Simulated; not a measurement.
## Levels of theory for the phonons of EuO (Fm-3m)

Which level is worth its cost for the vibrations of EuO (Fm-3m)?

Method: DFT PBEsol+U, scalar-relativistic, plane waves, PAW; PAW set soft_1, in the first sound run; inputs show where later runs differ.

Report form: the programs' logs are mostly left out.

**1. Starting point**

Symmetry: Fm-3m, No. 225, cubic system. The conventional cell has a = 5.144 Å, b = 5.144 Å, c = 5.144 Å, α = 90.00°, β = 90.00°, γ = 90.00°. Nearest to Eu lie 6 O at 2.57 Å. Nearest to O lie 6 Eu at 2.57 Å. Farther neighbours and most contacts between anions are not listed.

**2. A magnetic order at the starting cell, 2 atoms**

Phonons depend on the magnetic state, so simple orders are compared first, at the starting cell. This run starts ferromagnetic.

The input, input.yaml:

```yaml
crystal:
  lattice:
    - [0.0, 2.57195, 2.57195]
    - [2.57195, 0.0, 2.57195]
    - [2.57195, 2.57195, 0.0]
  atoms:
    - { symbol: Eu, position: [0.0, 0.0, 0.0], spin: 7.0 }
    - { symbol: O, position: [0.5, 0.5, 0.5] }
kpoints:
  mp_grid: { grid: [10, 10, 10] }
hamiltonian:
  xc: pbesol
  hubbard:
    sites: [{ species: Eu, l: f, u_eff: 6.0 }]
    projectors: ortho-atomic
  pseudopotentials: { kind: paw, paw: { folder: soft_1 }, xc_functional: pbe }
scf:
  occupations: { method: gaussian, width: 0.05 }
  max_iter: 100
output:
  forces: true
  stress: true
  eigenvalues: true
  populations: true
magnetization:
  spin_polarized: true
```

The run is started by

```
dft run input.yaml --threads 4 --pin off --max-ram 16384MiB --backend cpu --events-out ev --progress --plain --runs-dir out
```

Wall time 4.3 s (4 threads of Arm Neoverse V1, shared host); peak memory 0.4 GiB.

This step gave:

| Property | Result |
| --- | --- |
| magnetization | 7.000 μB |
| absolute magnetization | 7.208 μB |
| site moments | 6.753, -0.09009 μB |
| pressure | -3.059 GPa |
| volume per atom | 17.01 Å³ |
| gap on the k-mesh | 0.03410 eV |
| gap by spin | 0.03410, 3.315 eV |
| direct gap on mesh | 0.2743 eV |

The cell carries a net spin moment of 7.00 μB and an absolute one of 7.21 μB.

**3. A magnetic order at the starting cell, 4 atoms**

Phonons depend on the magnetic state, so simple orders are compared first, at the starting cell. This run starts antiferromagnetic, q = (0.5, 0.5, 0.5).

System of this step: EuO (Fm-3m). It takes space group Fm-3m (No. 225, cubic). The conventional cell has a = 5.144 Å, b = 5.144 Å, c = 5.144 Å, α = 90.00°, β = 90.00°, γ = 90.00°. Nearest to Eu lie 6 O at 2.57 Å. Nearest to O lie 6 Eu at 2.57 Å. Farther neighbours and most contacts between anions are not listed.

input.yaml, the sections that differ from step 2:

```yaml
crystal:
  lattice:
    - [2.57195, 0.0, -2.57195]
    - [2.57195, -2.57195, 0.0]
    - [-2.57195, -2.57195, -5.1439]
  atoms:
    - { symbol: Eu, position: [0.0, 0.5, 0.5], spin: -7.0 }
    - { symbol: Eu, position: [0.0, 0.0, 0.0], spin: 7.0 }
    - { symbol: O, position: [0.5, 0.25, 0.75] }
    - { symbol: O, position: [0.5, 0.75, 0.25] }
# kpoints, hamiltonian, scf, output, magnetization: as in step 2
```

Elapsed: 26 s, on 4 threads; peak memory 0.92 GiB; 97 s of CPU time.

At this level the gap is 0.75 eV on the k-mesh of the self-consistent run, which can miss the band edges. The cell carries a net spin moment of 0.00 μB and an absolute one of 14.06 μB, so the moments cancel.

**4. A magnetic order at the starting cell, 4 atoms (run 2)**

Phonons depend on the magnetic state, so simple orders are compared first, at the starting cell. This run starts antiferromagnetic, q = (0.5, 0.5, 0).

input.yaml, the sections that differ from step 3:

```yaml
crystal:
  lattice:
    - [2.57195, -2.57195, 0.0]
    - [-2.57195, -2.57195, 0.0]
    - [0.0, 0.0, -5.1439]
  atoms:
    - { symbol: Eu, position: [0.5, 0.5, 0.5], spin: -7.0 }
    - { symbol: Eu, position: [0.0, 0.0, 0.0], spin: 7.0 }
    - { symbol: O, position: [0.5, 0.5, 0.0] }
    - { symbol: O, position: [0.0, 0.0, 0.5] }
kpoints:
  mp_grid: { grid: [8, 8, 6] }
# hamiltonian, scf, output, magnetization: as in step 3
```

Elapsed: 15 s, on 4 threads; peak memory 0.6 GiB.

The cell carries a net spin moment of 0.00 μB and an absolute one of 14.03 μB, so the moments cancel.

**5. Side by side**

Times are for 4 threads of Arm Neoverse V1, shared host. Results by setting:

| no. | k-mesh | magnetization (μB) | absolute magnetization (μB) | pressure (GPa) | gap on the k-mesh (eV) | direct gap on mesh (eV) | time | memory (GiB) |
| --- | --- | --- | --- | --- | --- | --- | --- | --- |
| 1 | 10×10×10 | 7.000 | 7.208 | -3.059 | 0.03410 | 0.2743 | 4.3 s | 0.40 |
| 2 | 10×10×10 | 0 | 14.06 | -2.563 | 0.7482 | 0.8716 | 26 s | 0.92 |
| 3 | 8×8×6 | 0 | 14.03 | -2.590 | 0.5509 | 0.5509 | 15 s | 0.60 |

**6. The orders compared**

An antiferromagnetic start is carried into the relaxation if it ends more than 3 meV per atom below the ferromagnetic start.

This step gave:

```yaml
start_carried_on: ferromagnetic
```

Orders, by row:

| starting order | atoms | energy from the first start (meV/atom) | largest moment (μB) | gap on mesh (eV) | net moment of the cell (μB) | order kept |
| --- | --- | --- | --- | --- | --- | --- |
| ferromagnetic | 2 | 0 | 6.75 | 0.03 | 7 | yes |
| antiferromagnetic, q = (0.5, 0.5, 0.5) | 4 | 12 | 6.74 | 0.75 | 0 | yes |
| antiferromagnetic, q = (0.5, 0.5, 0) | 4 | 12.7 | 6.74 | 0.55 | 0 | yes |

The start carried on is the ferromagnetic one.

**7. Bringing the structure to rest**

Harmonic phonons are second derivatives at a point where the forces vanish, and they are wanted at zero stress, so atoms and cell are relaxed first.

System of this step: EuO (Fm-3m). It takes space group Fm-3m (No. 225, cubic). Conventional cell: a = 5.144 Å, b = 5.144 Å, c = 5.144 Å, α = 90.00°, β = 90.00°, γ = 90.00°. Nearest to Eu lie 6 O at 2.57 Å. O has 6 Eu at 2.57 Å nearest. Farther neighbours and most contacts between anions are not listed.

input.yaml, the sections that differ from step 4:

```yaml
crystal:
  lattice:
    - [0.0, 2.57195, 2.57195]
    - [2.57195, 0.0, 2.57195]
    - [2.57195, 2.57195, 0.0]
  atoms:
    - { symbol: Eu, position: [0.0, 0.0, 0.0], spin: 7.43 }
    - { symbol: O, position: [0.5, 0.5, 0.5] }
kpoints:
  mp_grid: { grid: [14, 14, 14] }
scf:
  occupations: { method: gaussian, width: 0.1 }
relax:
  adjacent_minimum: "off"
  f_tol: 0.005
  max_steps: 80
  cell: { stress_tol: 0.05 }
# hamiltonian, output, magnetization: as in step 4
```

Wall time 17 s (4 threads); peak memory 0.46 GiB.

Relaxation path:

| step | energy less that of the first step (eV) | largest force component (eV/Å) | pressure (GPa) | volume (Å³) |
| --- | --- | --- | --- | --- |
| 1 | 0.0000 | 0.0000 | -3.06 | 34.03 |
| 2 | -0.0051 | 0.0000 | 3.35 | 31.87 |
| 3 | -0.0132 | 0.0000 | -0.16 | 32.96 |
| 4 | -0.0133 | 0.0000 | -0.01 | 32.91 |
| 5* | -0.0113 | 0.0000 | -0.10 | 32.91 |
| 6 | -0.0114 | 0.0000 | 0.00 | 32.88 |
| 7* | -0.0113 | 0.0000 | 0.00 | 32.88 |

Relaxation steps marked * repeat the geometry before them on a plane-wave basis chosen anew for their cell, so energy and pressure can jump there.

The run keeps the 48 symmetry operations that it works with, so distortions that break them were not tested.

| conventional cell, symmetrised | before | after | change |
| --- | --- | --- | --- |
| a (Å) | 5.144 | 5.085 | -1.1 % |
| b (Å) | 5.144 | 5.085 | -1.1 % |
| c (Å) | 5.144 | 5.085 | -1.1 % |
| volume (Å³/atom) | 17.01 | 16.44 | -3.4 % |

The relaxed structure:

```
Eu O
1.0
     0.00000    2.54267    2.54267
     2.54267    0.00000    2.54267
     2.54267    2.54267    0.00000
Eu O
1 1
Direct
  0.00000 0.00000 0.00000
  0.50000 0.50000 0.50000
```

Numbers from this step:

```yaml
absolute_magnetization: 7.214 μB
site_moments: 6.734, -0.09220 μB
pressure: -0.003584 GPa
volume_per_atom: 16.44 Å³
gap_on_the_k_mesh: 0 eV
```

In this step the volume went from 17.01 to 16.44 Å³/atom.

**8. Relaxing to small forces for the phonons**

Phonons need a cell at rest on their own settings, so the relaxation is repeated with tight tolerances on forces and stress, using the mesh and the filling of the phonon run that follows.

input.yaml, the sections that differ from step 7:

```yaml
crystal:
  lattice:
    - [0.0, 2.5426710015, 2.5426710015]
    - [2.5426710015, 0.0, 2.5426710015]
    - [2.5426710015, 2.5426710015, 0.0]
  atoms:
    - { symbol: Eu, position: [0.0, 0.0, 0.0], spin: 7.41 }
    - { symbol: O, position: [0.5, 0.5, 0.5] }
kpoints:
  mp_grid: { grid: [16, 16, 16] }
scf:
  occupations: { method: gaussian, width: 0.15 }
relax:
  adjacent_minimum: "off"
  f_tol: 0.001
  max_steps: 60
  cell: { stress_tol: 0.01 }
# hamiltonian, output, magnetization: as in step 7
```

Run time: 14 s. Hardware: 4 threads; peak memory 0.5 GiB.

Little changed from the start: no atom moved by 0.005 Å and no cell edge by 0.1 %.

Numbers from this step:

```
site moments : 6.734, -0.09227 μB
pressure     : -4.43e-4 GPa
```

The forces vanish by symmetry and the pressure is 0.000 GPa, within the tolerances set. The cell now holds 16.44 Å³/atom.

**9. Phonons at this level, U eff Eu: 6.0 eV, level PBEsol+U, PAW; PAW set soft 1**

Phonons at the base level, against which the other rungs are read.

input.yaml, the sections that differ from step 8:

```yaml
crystal:
  lattice:
    - [0.0, 2.5425696129, 2.5425696129]
    - [2.5425696129, 0.0, 2.5425696129]
    - [2.5425696129, 2.5425696129, 0.0]
  atoms:
    - { symbol: Eu, position: [0.0, 0.0, 0.0], spin: 7.41 }
    - { symbol: O, position: [0.5, 0.5, 0.5] }
scf:
  occupations: { method: gaussian, width: 0.15 }
  convergence: { dr2_threshold: 1.0e-10 }
output:
  eigenvalues: true
  populations: true
phonons:
  method: dfpt
# kpoints, hamiltonian, magnetization: as in step 8
# relax: removed
```

The job ended after 75 s (4 threads; peak memory 1.2 GiB; 4.7 min of CPU time).

Numbers from this step:

- sum-rule residual before enforcement: 1.17e-4 eV/Å²
- point group: m-3m
- highest optical mode at the zone centre (no LO-TO term): 173.7 cm⁻¹
- lowest optical zone-centre mode: 173.7 cm⁻¹

Patterns of degenerate modes are one choice out of their space. Modes at Γ, with each element's share of the kinetic energy:

| mode | frequency (cm⁻¹) | symmetry | Eu % | O % |
| --- | --- | --- | --- | --- |
| 1 | 0.0 | acoustic | 90 | 10 |
| 2 | 0.0 | acoustic | 90 | 10 |
| 3 | 0.0 | acoustic | 90 | 10 |
| 4 | 173.7 | T1u | 10 | 90 |
| 5 | 173.7 | T1u | 10 | 90 |
| 6 | 173.7 | T1u | 10 | 90 |

Displacements in mode 6 (173.7 cm⁻¹), the largest set to 1:
```
Eu1  0.00  0.00 -0.11
O2   0.00  0.00  1.00
```

Acoustic zeros apart, the lowest mode solved is real, 174 cm⁻¹.

**10. Relaxation at the next level, level PBEsol, PAW; PAW set soft 1**

The Hubbard U is taken away, to see what it did. The cell is relaxed at this level first, starting from the base cell; the level goes from PBEsol+U, PAW; PAW set soft_1 to PBEsol, PAW; PAW set soft_1.

This step: DFT PBEsol, scalar-relativistic, plane waves, PAW; PAW set soft_1.

input.yaml, the sections that differ from step 9:

```yaml
hamiltonian:
  xc: pbesol
  pseudopotentials: { kind: paw, paw: { folder: soft_1 }, xc_functional: pbe }
scf:
  occupations: { method: gaussian, width: 0.15 }
output:
  forces: true
  stress: true
  eigenvalues: true
  populations: true
relax:
  adjacent_minimum: "off"
  f_tol: 0.001
  max_steps: 60
  cell: { stress_tol: 0.01 }
# crystal, kpoints, magnetization: as in step 9
# phonons: removed
```

The job ended after 29 s (4 threads; peak memory 0.46 GiB).

The steps of the relaxation:

| step | energy less that of the first step (eV) | largest force component (eV/Å) | pressure (GPa) | volume (Å³) |
| --- | --- | --- | --- | --- |
| 1 | 0.0000 | 0.0000 | -6.73 | 32.87 |
| 2 | -0.0165 | 0.0000 | 7.84 | 28.87 |
| 3 | -0.0529 | 0.0000 | -0.87 | 30.89 |
| 4 | -0.0540 | 0.0000 | -0.10 | 30.68 |
| 5 | -0.0541 | 0.0000 | 0.00 | 30.65 |
| 6* | -0.0511 | 0.0000 | -0.18 | 30.65 |
| 7 | -0.0513 | 0.0000 | 0.00 | 30.60 |
| 8* | -0.0512 | 0.0000 | 0.00 | 30.60 |

Relaxation steps marked * repeat the geometry before them on a plane-wave basis chosen anew for their cell, so energy and pressure can jump there.

Forces are held to the 48 operations that the run works with; a distortion that breaks them can't arise in this run.

| conventional cell, symmetrised | before | after | change |
| --- | --- | --- | --- |
| a (Å) | 5.085 | 4.965 | -2.4 % |
| b (Å) | 5.085 | 4.965 | -2.4 % |
| c (Å) | 5.085 | 4.965 | -2.4 % |
| volume (Å³/atom) | 16.44 | 15.30 | -6.9 % |

The relaxed structure:

```xyz
2
Lattice="0.0000 2.4826 2.4826 2.4826 0.0000 2.4826 2.4826 2.4826 0.0000" Properties=species:S:1:pos:R:3 pbc="T T T"
Eu    0.0000    0.0000    0.0000
O     2.4826    2.4826    2.4826
```

This step gave:

| Property | Result |
| --- | --- |
| magnetization | 6.886 μB |
| absolute magnetization | 7.077 μB |
| site moments | 6.509, -0.07740 μB |
| pressure | -7.70e-4 GPa |
| volume per atom | 15.30 Å³ |

The volume is 15.30 Å³/atom, -6.9 % against the base level.

**11. Phonons at this level, level PBEsol, PAW; PAW set soft 1**

Phonons at this level's own cell.

input.yaml, the sections that differ from step 10:

```yaml
crystal:
  lattice:
    - [0.0, 2.4825814319, 2.4825814319]
    - [2.4825814319, 0.0, 2.4825814319]
    - [2.4825814319, 2.4825814319, 0.0]
  atoms:
    - { symbol: Eu, position: [0.0, 0.0, 0.0], spin: 7.16 }
    - { symbol: O, position: [0.5, 0.5, 0.5] }
output:
  eigenvalues: true
  populations: true
phonons:
  method: dfpt
# kpoints, hamiltonian, scf, magnetization: as in step 10
# relax: removed
```

Wall time 31 s (4 threads); peak memory 1.2 GiB; 1.9 min of CPU time.

The highest optical mode at the zone centre (no LO-TO term) is 268.0 cm⁻¹, +94.2 cm⁻¹ against the base run, at a volume -6.9 % from the base.

**12. Relaxation at the next level, level LDA+U, PAW; PAW set soft 1, U eff Eu: 6.0 eV**

LDA is the simplest rung. It overbinds, so a smaller cell is to be expected. The cell is relaxed at this level first, starting from the base cell; the level goes from PBEsol+U, PAW; PAW set soft_1 to LDA+U, PAW; PAW set soft_1.

This step: DFT LDA+U, scalar-relativistic, plane waves, PAW; PAW set soft_1.

The input, input.yaml:

```yaml
crystal:
  lattice:
    - [0.0, 2.5425696129, 2.5425696129]
    - [2.5425696129, 0.0, 2.5425696129]
    - [2.5425696129, 2.5425696129, 0.0]
  atoms:
    - { symbol: Eu, position: [0.0, 0.0, 0.0], spin: 7.41 }
    - { symbol: O, position: [0.5, 0.5, 0.5] }
kpoints:
  mp_grid: { grid: [16, 16, 16] }
hamiltonian:
  xc: lda
  hubbard:
    sites: [{ species: Eu, l: f, u_eff: 6.0 }]
    projectors: ortho-atomic
  pseudopotentials: { kind: paw, paw: { folder: soft_1 }, xc_functional: pbe }
scf:
  occupations: { method: gaussian, width: 0.15 }
output:
  forces: true
  stress: true
  eigenvalues: true
  populations: true
magnetization:
  spin_polarized: true
relax:
  adjacent_minimum: "off"
  f_tol: 0.001
  max_steps: 60
  cell: { stress_tol: 0.01 }
```

Run time: 25 s. Hardware: 4 threads; peak memory 0.5 GiB.

Relaxation path:

| step | energy less that of the first step (eV) | largest force component (eV/Å) | pressure (GPa) | volume (Å³) |
| --- | --- | --- | --- | --- |
| 1 | 0.0000 | 0.0000 | -3.78 | 32.87 |
| 2 | -0.0074 | 0.0000 | 4.12 | 30.58 |
| 3 | -0.0177 | 0.0000 | -0.21 | 31.73 |
| 4 | -0.0179 | 0.0000 | -0.01 | 31.68 |
| 5 | -0.0179 | 0.0000 | 0.00 | 31.67 |
| 6* | -0.0151 | 0.0000 | -0.13 | 31.67 |
| 7 | -0.0152 | 0.0000 | 0.00 | 31.64 |
| 8* | -0.0151 | 0.0000 | -0.01 | 31.64 |

Relaxation steps marked * repeat the geometry before them on a plane-wave basis chosen anew for their cell, so energy and pressure can jump there.

Forces are held to the 48 operations that the run works with; a distortion that breaks them can't arise in this run.

| conventional cell, symmetrised | before | after | change |
| --- | --- | --- | --- |
| a (Å) | 5.085 | 5.021 | -1.3 % |
| b (Å) | 5.085 | 5.021 | -1.3 % |
| c (Å) | 5.085 | 5.021 | -1.3 % |
| volume (Å³/atom) | 16.44 | 15.82 | -3.8 % |

Final coordinates:

```xyz
2
Lattice="0.0000 2.5103 2.5103 2.5103 0.0000 2.5103 2.5103 2.5103 0.0000" Properties=species:S:1:pos:R:3 pbc="T T T"
Eu    0.0000    0.0000    0.0000
O     2.5103    2.5103    2.5103
```

The volume is 15.82 Å³/atom, -3.8 % against the base level.

**13. Phonons at this level, U eff Eu: 6.0 eV, level LDA+U, PAW; PAW set soft 1**

input.yaml, the sections that differ from step 12:

```yaml
crystal:
  lattice:
    - [0.0, 2.5102741649, 2.5102741649]
    - [2.5102741649, 0.0, 2.5102741649]
    - [2.5102741649, 2.5102741649, 0.0]
  atoms:
    - { symbol: Eu, position: [0.0, 0.0, 0.0], spin: 7.38 }
    - { symbol: O, position: [0.5, 0.5, 0.5] }
scf:
  occupations: { method: gaussian, width: 0.15 }
  convergence: { dr2_threshold: 1.0e-10 }
output:
  eigenvalues: true
  populations: true
phonons:
  method: dfpt
# kpoints, hamiltonian, magnetization: as in step 12
# relax: removed
```

It took 64 s on 4 threads; peak memory 1.2 GiB; 3.9 min of CPU time.

Patterns of degenerate modes are one choice out of their space. Modes at Γ, with each element's share of the kinetic energy:

| mode | frequency (cm⁻¹) | symmetry | Eu % | O % |
| --- | --- | --- | --- | --- |
| 1 | 0.0 | acoustic | 90 | 10 |
| 2 | 0.0 | acoustic | 90 | 10 |
| 3 | 0.0 | acoustic | 90 | 10 |
| 4 | 190.4 | T1u | 10 | 90 |
| 5 | 190.4 | T1u | 10 | 90 |
| 6 | 190.4 | T1u | 10 | 90 |

The highest optical mode at the zone centre (no LO-TO term) is 190.4 cm⁻¹, +16.7 cm⁻¹ against the base run, at a volume -3.8 % from the base.

**14. Relaxation at the next level, level PBE+U, PAW; PAW set soft 1, U eff Eu: 6.0 eV**

PBE is the common GGA; it tends to give cells a little large. The cell is relaxed at this level first, starting from the base cell; the level goes from PBEsol+U, PAW; PAW set soft_1 to PBE+U, PAW; PAW set soft_1.

This step: DFT PBE+U, scalar-relativistic, plane waves, PAW; PAW set soft_1.

The input, input.yaml:

```yaml
crystal:
  lattice:
    - [0.0, 2.5425696129, 2.5425696129]
    - [2.5425696129, 0.0, 2.5425696129]
    - [2.5425696129, 2.5425696129, 0.0]
  atoms:
    - { symbol: Eu, position: [0.0, 0.0, 0.0], spin: 7.41 }
    - { symbol: O, position: [0.5, 0.5, 0.5] }
kpoints:
  mp_grid: { grid: [16, 16, 16] }
hamiltonian:
  xc: pbe
  hubbard:
    sites: [{ species: Eu, l: f, u_eff: 6.0 }]
    projectors: ortho-atomic
  pseudopotentials: { kind: paw, paw: { folder: soft_1 } }
scf:
  occupations: { method: gaussian, width: 0.15 }
output:
  forces: true
  stress: true
  eigenvalues: true
  populations: true
magnetization:
  spin_polarized: true
relax:
  adjacent_minimum: "off"
  f_tol: 0.001
  max_steps: 60
  cell: { stress_tol: 0.01 }
```

Run time: 29 s. Hardware: 4 threads; peak memory 0.51 GiB; 1.8 min of CPU time.

The steps of the relaxation:

| step | energy less that of the first step (eV) | largest force component (eV/Å) | pressure (GPa) | volume (Å³) |
| --- | --- | --- | --- | --- |
| 1 | 0.0000 | 0.0000 | 5.28 | 32.87 |
| 2 | -0.0020 | 0.0000 | -3.79 | 36.26 |
| 3 | -0.0244 | 0.0000 | -0.29 | 34.76 |
| 4 | -0.0247 | 0.0000 | 0.02 | 34.65 |
| 5 | -0.0247 | 0.0000 | 0.00 | 34.65 |
| 6* | -0.0291 | 0.0000 | 0.18 | 34.65 |
| 7 | -0.0290 | 0.0000 | 0.00 | 34.72 |
| 8* | -0.0291 | 0.0000 | 0.00 | 34.72 |

Relaxation steps marked * repeat the geometry before them on a plane-wave basis chosen anew for their cell, so energy and pressure can jump there.

Forces are held to the 48 operations that the run works with; a distortion that breaks them can't arise in this run.

| conventional cell, symmetrised | before | after | change |
| --- | --- | --- | --- |
| a (Å) | 5.085 | 5.179 | +1.8 % |
| b (Å) | 5.085 | 5.179 | +1.8 % |
| c (Å) | 5.085 | 5.179 | +1.8 % |
| volume (Å³/atom) | 16.44 | 17.36 | +5.6 % |

The relaxed structure:

```cif
data_structure
_symmetry_space_group_name_H-M 'P 1'
_symmetry_Int_Tables_number 1
_cell_length_a 3.6619
_cell_length_b 3.6619
_cell_length_c 3.6619
_cell_angle_alpha 60.000
_cell_angle_beta 60.000
_cell_angle_gamma 60.000
_cell_volume 34.72
loop_
_atom_site_label
_atom_site_type_symbol
_atom_site_fract_x
_atom_site_fract_y
_atom_site_fract_z
_atom_site_occupancy
Eu1 Eu 0.00000 0.00000 0.00000 1
O2 O 0.50000 0.50000 0.50000 1
```

The volume is 17.36 Å³/atom, +5.6 % against the base level.

(Continued in part 2 of 2.)

[Logs are printed without paths, hosts, clocks, repeated set-up lines and the standing remarks that a program may print on its own settings, such as how far it seeks lower states.]

[Hosts, paths, dates, database ids (printed as entryN), source tags and the programs' standing remarks are cut or masked in the printed files.]
